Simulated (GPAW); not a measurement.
# The GLLB-SC derivative discontinuity of rutile TiO₂ from its Kohn-Sham gap and a free-electron valence band

## Problem

The absorption threshold of a rutile photoelectrode is set by a gap, but the gap between Kohn-Sham levels is not the energy needed to create a separate electron and hole. The exact exchange-correlation potential jumps by a constant when an electron is added to an insulator, and this derivative discontinuity belongs to the fundamental gap. The GLLB-SC potential contains a model of the jump. A hand estimate shows what sets its size and gives a check on a program's output.

The crystal is rutile TiO₂. The starting structure came from the Crystallography Open Database.

| quantity | symbol | value | unit | origin |
| --- | --- | --- | --- | --- |
| volume of the cell | $V$ | 62.37 | Å³ | from the cell |
| valence electrons in the cell: 2 Ti × 4 + 4 O × 6 | $N$ | 32 | – | counted from the periodic table |
| origin of the cell | $\text{cell}$ | measured (diffraction) | – | structure |
| k-point mesh of the calculation | $\mathbf{k}$ | 4×4×8 | – | setting of the run |
| Kohn-Sham gap of the GLLB-SC potential on the mesh | $E_g^{KS}$ | 3.089 | eV | computed [1] |
| gap with LDA along the band path (direct) | $E_g^0$ | 1.823 | eV | computed [2] |

[1] Computed: GPAW 26.7.0, DFT, GLLB-SC with its derivative discontinuity, plane waves, PAW.

[2] Computed: GPAW 26.7.0, DFT, LDA, plane waves, PAW.

Constants: $\hbar^2/2m_0$ = 3.81 eV Å²; $e^2/4\pi\varepsilon_0$ = 14.4 eV Å; $E_h$ = 27.211 eV.

The model potential has the exchange response part

$$v_{\rm resp}(\mathbf r)=\sum_i^{\rm filled}K\sqrt{\varepsilon_r-\varepsilon_i}\,\frac{|\psi_i(\mathbf r)|^2}{n(\mathbf r)},$$

with the reference level $\varepsilon_r$ at the valence top.

1. Fix $K$ by requiring the correct exchange response of the uniform electron gas.
2. Find the jump of the potential when an electron is added, its effect $\Delta_x$ on the lowest empty state, and an upper bound.
3. Evaluate $\Delta_x$ for equal weights of the outer valence states, spread in energy like a free-electron band.
4. Compare with a calculation from the true orbitals and with a measured gap, and find which assumption matters most.

## The constant from the electron gas

In atomic units the exchange potential of the uniform gas is $-k_F/\pi$. Twice the exchange energy per electron is $-3k_F/2\pi$. The response part is the difference:

$$v_{\rm resp}=-\frac{k_F}{\pi}+\frac{3k_F}{2\pi}=\frac{k_F}{2\pi}.$$

With plane waves, $|\psi_i|^2/n$ is the same for every state, so the model sum is $K$ times the average of the root over the Fermi sphere. With $\varepsilon=k^2/2$ and $k=k_F\sin\theta$,

$$\left\langle\sqrt{\varepsilon_F-\varepsilon}\right\rangle=\frac{3}{\sqrt2\,k_F^3}\int_0^{k_F}k^2\sqrt{k_F^2-k^2}\,dk=\frac{3k_F}{\sqrt2}\int_0^{\pi/2}\sin^2\theta\cos^2\theta\,d\theta=\frac{3\pi k_F}{16\sqrt2},$$

because the last integral is $\pi/16$. Equating $K$ times this average to $k_F/2\pi$ gives $K=8\sqrt2/(3\pi^2)$.

A potential in eV obtained from the root of an energy in eV needs a further factor $\sqrt{E_h}$:

$$K=\frac{8\sqrt2}{3\pi^2}\sqrt{27.211\ \text{eV}}=1.993\ \text{eV}^{1/2}.$$

## The jump on adding an electron

Let $d_i$ be the depth of filled level $i$ below the valence top. An infinitesimal added charge leaves the orbitals and the density unchanged, but moves $\varepsilon_r$ to the conduction bottom. Each root changes from $\sqrt{d_i}$ to $\sqrt{E_g^{KS}+d_i}$. To first order, the empty state $\psi_c$ rises by the expectation value of the jump:

$$\Delta_x=K\sum_i w_i\left[\sqrt{E_g^{KS}+d_i}-\sqrt{d_i}\right],\qquad w_i=\int|\psi_c|^2\,\frac{|\psi_i|^2}{n}\,d^3r.$$

Since $\sum_i|\psi_i|^2=n$, the weights add up to one. The bracket is largest at $d_i=0$, which gives the bound

$$\Delta^{\max}=K\sqrt{E_g^{KS}}=1.993\sqrt{3.089}=3.50\ \text{eV}.$$

This exceeds the Kohn-Sham gap itself, so the depths of the levels must be included.

## Spreading the valence levels

Two approximations close the estimate. The outer valence electrons receive equal weights, as if their densities all had the same shape, and deeper shells are left out. Their energies follow a free-electron band of width $W$. The valence density is

$$n=\frac NV=\frac{32}{62.37\ \text{Å}^3}=0.5131\ \text{Å}^{-3},$$

and the width is

$$W=\frac{\hbar^2}{2m_0}(3\pi^2n)^{2/3}=3.81\times(3\pi^2\times0.5131)^{2/3}=23.4\ \text{eV}.$$

The density of states grows as the root of the energy above the band bottom, so $g(d)\propto\sqrt{W-d}$. The share of states between depths $aW$ and $bW$ is

$$\frac32\int_a^b\sqrt{1-x}\,dx=(1-a)^{3/2}-(1-b)^{3/2}.$$

The band is cut into six slices, narrower near the top where the bracket changes fastest. The bracket is taken at the middle of each slice and multiplied by the share.

valence band cut into six slices of depth: share of the states, (1 − a)^{3/2} − (1 − b)^{3/2} for a slice from aW to bW, and the jump at its middle (from W and E_g):

| slice (a to b) | depth d (eV) | share | √(E_g + d) − √d | product |
| --- | --- | --- | --- | --- |
| 0 to 0.04 | 0.468 | 0.0594 | 1.20 | 0.0714 |
| 0.04 to 0.12 | 1.87 | 0.115 | 0.859 | 0.0989 |
| 0.12 to 0.25 | 4.33 | 0.176 | 0.643 | 0.113 |
| 0.25 to 0.45 | 8.19 | 0.242 | 0.497 | 0.120 |
| 0.45 to 0.7 | 13.5 | 0.244 | 0.399 | 0.0973 |
| 0.7 to 1 | 19.9 | 0.164 | 0.334 | 0.0549 |

The last column adds up to $0.556\ \text{eV}^{1/2}$. Finer slices would raise this by roughly a per cent. The discontinuity is

$$\Delta_x=1.993\times0.556=1.11\ \text{eV},$$

and the estimated fundamental gap is

$$E_g^{QP}=E_g^{KS}+\Delta_x=3.089+1.11=4.199\ \text{eV}.$$

The ratio $\Delta_x/E_g^{KS}$ is $1.11/3.089=0.359$.

## What the true orbitals change

| quantity | by hand | reference | unit | hand value less reference |
| --- | --- | --- | --- | --- |
| discontinuity, against the program's value from the true orbitals | 1.11 | 0.734 (a) | eV | +0.376 (+51 %) |
| gap, against the program's sum | 4.199 | 3.823 (a) | eV | +0.38 (+9.8 %) |
| gap, against measurement (band gap) | 4.199 | 3.05 (b) | eV | +1.15 (+38 %) |

(a) Full calculation, as in [1].

(b) Measured: "Hydrogen related defects in titanium dioxide at the interface to palladium" (2021, arXiv:2112.05953); literature experimental value; Literature gap; measurement temperature and type of gap (optical or fundamental) not stated.

The first reference is the discontinuity computed with GLLB-SC from the true orbitals. The estimate is 0.376 eV too high. The second row repeats this miss: both gaps contain the same Kohn-Sham value, which makes the percentage look better.

The free-electron spread is not the cause, because its error has the opposite sign. By ionic counting, 24 of the 32 electrons are in oxygen 2p states, in a band several eV wide. The free-electron band puts only about a third of its states in the top 6 eV. Raising the levels to their proper place would increase the estimate, because the bracket grows towards the valence top.

The weights must therefore be responsible. Dividing the computed discontinuity by $K$ gives a mean bracket of $0.734/1.993\approx0.37\ \text{eV}^{1/2}$. In the table this falls between the slices at 13.5 and 19.9 eV, well below the oxygen 2p band. Within the model, this shows that deep levels carry much of the weight. The likely reason is that the lowest empty state is mainly titanium 3d, which overlaps strongly with the filled titanium 3s and 3p shells omitted here. The error of the spread thus hides part of the error of the weights.

The measured gap poses a different question. The GLLB-SC sum, 3.823 eV, is itself about 0.77 eV above the measured 3.05 eV, so better weights would not remove the whole miss. The source does not state the temperature or whether the gap is optical or fundamental. Excitons in rutile are weakly bound because the lattice screens strongly, so they explain little of the difference. Lattice vibrations, which the calculation leaves out, usually lower a gap. A many-body (G₀W₀) calculation on the same structure also gives a gap more than half an eV above the measured one, so the excess is not peculiar to the GLLB-SC potential. The closeness of the Kohn-Sham gap alone to the measured one does not justify dropping the discontinuity.

## Using the number

The estimate answers the opening question to within a factor of about 1.5: the discontinuity is of the order of 1 eV, about a third of the Kohn-Sham gap by hand and about a quarter in the full calculation. It can serve as a check on a GLLB-SC run, where an error of 50 % is tolerable. It would expose a confusion of hartree with eV, or a gap reported without its discontinuity.

It cannot set the absorption edge of a photoelectrode or an ultraviolet filter. The threshold wavelength is $hc/E$, so a relative error in the gap passes almost directly into the wavelength, and such a design needs the gap to roughly 0.1 eV. Neither the estimate nor the full GLLB-SC sum meets that requirement for rutile; a measured absorption edge should be used.

Measured cost of this study's runs, whether or not they are used above (GPAW, TiO2, 6 atoms, cutoff 600 eV), all on 4 MPI ranks of AMD EPYC 9R14 (Zen 4), shared host:

| run | level | k-mesh | bands | screening cutoff | frequencies | wall time |
| --- | --- | --- | --- | --- | --- | --- |
| SCF | LDA | 6×6×8 | – | – | – | 20 s |
| bands | LDA | – | – | – | – | 14 s |
| states at fixed density | LDA | 4×4×6 | 410 | – | – | 42 s |
| G0W0 | LDA | 4×4×6 | 65 | 60 eV | plasmon pole | 78 s |
| G0W0 | LDA | 4×4×6 | 186 | 120 eV | plasmon pole | 4.6 min |
| SCF | GLLB-SC | 4×4×8 | – | – | – | 17 s |
| G0W0 | LDA | 4×4×6 | – | 200 eV | plasmon pole | 20 min |
| G0W0 | LDA | 4×4×6 | 186 | 120 eV | full frequency | 6.8 min |
| states at fixed density | LDA | 4×4×4 | 196 | – | – | 33 s |
| G0W0 | LDA | 4×4×4 | 186 | 120 eV | plasmon pole | 2.6 min |
| states at fixed density | LDA | 6×6×8 | 75 | – | – | 50 s |
| G0W0 | LDA | 6×6×8 | 65 | 60 eV | plasmon pole | 8.5 min |

Each time is that of one step. Some steps read the files of earlier runs, which need not all be listed here.
